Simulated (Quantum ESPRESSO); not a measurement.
# Landau coefficients and spin susceptibility of AlNi₃ from an Arrott plot of fixed-moment calculations

AlNi₃, the ordered cubic compound usually written Ni₃Al, lies close to the border between paramagnetism and ferromagnetism. How stiffly its electrons resist a spin moment decides on which side it falls. We extract that stiffness from computed fields at five moments, and then test whether the same two coefficients predict the field and energy at a sixth, 1.080 μB per cell.

## From the energy to a straight line

Let $E(M)$ be the lowest energy of the cell at spin moment $M$, counted in Bohr magnetons. Without spin-orbit coupling or an applied field, time reversal turns $M$ into $-M$ and leaves the energy unchanged. Measured from the unpolarised state, a smooth energy therefore has only even powers:

$$E=\tfrac12AM^2+\tfrac14BM^4+\tfrac16CM^6+\dots$$

The two spin populations obey $N_\uparrow+N_\downarrow=N$ and $N_\uparrow-N_\downarrow=M$. At fixed $N$, a change $dM$ means $dN_\uparrow=dM/2$ and $dN_\downarrow=-dM/2$. Adding an electron of either spin costs the Fermi level of that spin, so

$$dE=\varepsilon_\uparrow dN_\uparrow+\varepsilon_\downarrow dN_\downarrow,\qquad h\equiv\frac{dE}{dM}=\frac{\varepsilon_\uparrow-\varepsilon_\downarrow}{2}.$$

With smeared occupations, $E$ is the corresponding free energy.

In an induction $B_{\rm ext}$ the quantity to minimise is $E(M)-\mu_BB_{\rm ext}M$, which gives $h=\mu_BB_{\rm ext}$. Differentiating the series and dividing by $M$ gives

$$Y\equiv\frac hM=A+BX+CX^2+\dots,\qquad X=M^2.$$

The approximation enters here: we drop $C$ and all higher terms. The Arrott plot of $Y$ against $X$ is then a straight line, and

$$\frac{dh}{dM}=A+3BM^2,\qquad \frac{dM}{dB_{\rm ext}}=\frac{\mu_B}{dh/dM}.$$

If $A<0$ and $B>0$, the field vanishes at $M_0^2=-A/B$, where $dh/dM=A-3A=-2A>0$: a stable ferromagnet. If $A>0$, the unpolarised state is stable and its susceptibility is $\chi=\mu_B/A$.

To fit the line we minimise $\sum(Y_i-A-BX_i)^2$. Setting the derivative with respect to $A$ to zero gives $A=\bar Y-B\bar X$. Inserting this and setting the derivative with respect to $B$ to zero gives

$$B=\frac{\sum(X_i-\bar X)(Y_i-\bar Y)}{\sum(X_i-\bar X)^2}=\frac{S_{xy}}{S_{xx}}.$$

## The fit

The fields and energies are computed by density-functional theory in the local-density approximation (LDA). Starting structures of one or more of the runs came from the Materials Project. The cell and atomic positions are the same at all moments.

| quantity | symbol | value | unit | origin |
| --- | --- | --- | --- | --- |
| withheld moment a cell | $M^*$ | 1.08 | μB | setting of the series |
| moment of the last fitted row | $M_l$ | 0.9 | μB | setting of the series |
| energy there, less that without spin polarisation | $E_l$ | 41.71 | meV | computed [1] |

[1] Computed: Quantum ESPRESSO 7.5, DFT, LDA, plane waves with GBRV 1.5 LDA potentials, no spin-orbit coupling.

Constants: $\mu_B$ = 9.2740×10⁻²⁴ J/T; $e$ = 1.6022×10⁻¹⁹ C.

Fitted rows; u = X less its mean, w = Y less its mean; the sums of the last two columns are S_xx and S_xy (computed: Quantum ESPRESSO 7.5, DFT, LDA, plane waves with GBRV 1.5 LDA potentials, no spin-orbit coupling):

| M (μB) | h (meV/μB) | X (μB²) | Y (meV/μB²) | u | w | u² | u·w |
| --- | --- | --- | --- | --- | --- | --- | --- |
| 0.180 | 12.4 | 0.0324 | 68.9 | −0.32400 | −30.50 | 0.10498 | 9.882 |
| 0.360 | 27.3 | 0.1296 | 75.8 | −0.22680 | −23.60 | 0.05144 | 5.352 |
| 0.540 | 48.2 | 0.2916 | 89.3 | −0.06480 | −10.10 | 0.00420 | 0.654 |
| 0.720 | 81.2 | 0.5184 | 112.8 | 0.16200 | 13.40 | 0.02624 | 2.171 |
| 0.900 | 135.2 | 0.8100 | 150.2 | 0.45360 | 50.80 | 0.20575 | 23.043 |
| sum |  | 1.7820 | 497.0 |  |  | 0.39261 | 41.102 |
| mean |  | 0.35640 | 99.40 |  |  |  |  |

The slope and intercept are

$$B=\frac{41.102}{0.39261}=104.7\ \text{meV}/\mu_B^4,$$

$$A=99.40-104.7\times0.35640=62.08\ \text{meV}/\mu_B^2.$$

Both are positive. The computed crystal is a paramagnet, and within the fitted range it becomes stiffer as the moment grows.

Residuals of the line, Y less (intercept + slope × X) (arithmetic):

| X | Y | line | residual |
| --- | --- | --- | --- |
| 0.0324 | 68.9 | 65.47 | 3.43 |
| 0.1296 | 75.8 | 75.65 | 0.15 |
| 0.2916 | 89.3 | 92.61 | −3.31 |
| 0.5184 | 112.8 | 116.36 | −3.56 |
| 0.8100 | 150.2 | 146.89 | 3.31 |

Squaring the five residuals, adding them, dividing by $n-2=3$ and taking the root gives the scatter $s=3.9$ meV/μB². The residuals are not random: both ends lie above the line and the middle falls below it, as a positive $C$ would require.

## Susceptibility

With $A$ converted from meV to joules,

$$\chi=\frac{\mu_B}{e}\,\frac{10^3}{A}=\frac{9.2740\times10^{-24}}{1.6022\times10^{-19}}\times\frac{10^3}{62.08}=9.32\times10^{-4}\ \mu_B/\text{T per cell}.$$

The curvature biases this value. A line through only the two lowest rows meets $X=0$ near 67 meV/μB², about 5 above the fitted intercept. Since $\chi\propto1/A$, the five-row fit overstates the small-moment susceptibility of these runs by roughly 7 %.

## Prediction for the withheld moment

At $M^*=1.080$ μB, $X^*=1.080^2=1.166$ μB². The holding field is

$$h^*=M^*(A+BX^*)=1.080\,(62.08+104.7\times1.166)=199\ \text{meV}/\mu_B.$$

As an induction this is

$$B_{\rm ext}^*=\frac{199\times10^{-3}\times1.6022\times10^{-19}}{9.2740\times10^{-24}}=3440\ \text{T},$$

a device of the calculation, far outside laboratory reach.

For the energy we integrate $h$ from the last fitted moment $M_l$, where the energy $E_l$ is known:

$$E^*=E_l+\int_{M_l}^{M^*}(AM+BM^3)\,dM
=E_l+\frac A2(X^*-M_l^2)+\frac B4(X^{*2}-M_l^4).$$

The quadratic part is

$$\frac{62.08}{2}(1.166-0.9000^2)=11.05\ \text{meV}.$$

For the quartic part, $1.166^2-0.9000^4=0.7035$ μB⁴, and

$$\frac{104.7}{4}\times0.7035=18.41\ \text{meV}.$$

Hence

$$E^*=41.71+11.05+18.41=71.2\ \text{meV}.$$

If the scatter were random, the mean $\bar Y$ would have variance $s^2/n$ and the slope an independent variance $s^2/S_{xx}$. A new row adds its own $s^2$, so

$$\sigma_{\rm pred}=s\sqrt{1+\frac1n+\frac{(X^*-\bar X)^2}{S_{xx}}}
=3.9\sqrt{1+\frac15+\frac{0.8096^2}{0.39261}}=6.6\ \text{meV}/\mu_B^2.$$

| quantity | by hand | reference | unit | hand value less reference |
| --- | --- | --- | --- | --- |
| holding field at the withheld moment | 199 | 214 (a) | meV/μB | −15 (−7.0 %) |
| energy there, less that without spin polarisation | 71.2 | 72.8 (a) | meV | −1.6 |

(a) Full calculation of the withheld moment, by Quantum ESPRESSO 7.5, DFT, LDA, plane waves with GBRV 1.5 LDA potentials, no spin-orbit coupling.

## What the miss says

The reference is a full LDA calculation at the withheld moment, so the comparison tests the two-term law and not the LDA. The field is 15 meV/μB too low, or about 14 meV/μB² in $Y$, a little over twice $\sigma_{\rm pred}$. Because the residuals are systematic, that ratio is a yardstick and not a probability.

Most of the miss can be traced to the dropped curvature. The line is already about 3 meV/μB² low at the last fitted row. Between the last two fitted rows the local slope is about 130 meV/μB⁴, some 25 above the fitted $B$; over the further 0.36 μB² this adds about 9. Together they account for about 12 of the 14.

The energy looks better because 41.71 meV of it was put in. The predicted increase, about 29 meV, carries the whole shortfall of 1.6 meV. This is the same field error integrated: a mean of about 9 meV/μB over 0.18 μB gives 1.6 meV.

Further members of the series, neither fitted nor withheld (far from the free moment, or at it) (computed: Quantum ESPRESSO 7.5, DFT, LDA, plane waves with GBRV 1.5 LDA potentials, no spin-orbit coupling):

| M (μB) | h (meV/μB) |
| --- | --- |
| 1.260 | 299.2 |
| 1.440 | 371.2 |
| 1.620 | 430.4 |
| 1.800 | 484.4 |

A positive $M^6$ term would move the prediction at the withheld point in the right direction, but it cannot describe the whole curve. For equal steps of 0.18 μB, the field rises by 85 meV/μB between 1.080 and 1.260 μB, then by only about 72, 59 and 54. With $A$, $B$ and $C$ all positive these increments would keep growing. The likely origin is structure in the density of states: where states are sparse, a spin Fermi level must move further to transfer the same number of electrons. This is argued from the shape of the curve; the density of states itself is not used here.

A more serious limit concerns the sign of $A$. Real, well-ordered Ni₃Al is a weak itinerant ferromagnet at low temperature, whereas these runs make it a paramagnet. Curvature in the fit cannot be responsible, since the lowest rows point to a still larger positive $A$. Nor can the missing spin fluctuations, which would weaken ferromagnetism further. A plausible but untested cause is the 0.136 eV smearing, which can flatten a narrow peak in the density of states near the Fermi level and so raise $A$. A cell smaller than the real one would act in the same direction by broadening the nickel d bands.

The coefficients therefore describe the computed paramagnet up to about 0.9 μB, with a field error of 7 % one step beyond. The value of $\chi$ should not be used for the real crystal: so near the magnetic border, $A$ is a small balance between band energy and exchange, and here even its sign is not secured.

Wall times in the study that this comes from, which may hold more runs than are used here (Quantum ESPRESSO's pw.x, SCF, LDA, spin-polarised, AlNi3, 4 atoms, k-mesh 8×8×8, cutoff 544.2 eV): 12 runs, 53 to 97 s each, on 2 MPI ranks of Intel Xeon Platinum 8259CL at 2.50GHz (Skylake/Cascade Lake), shared host.
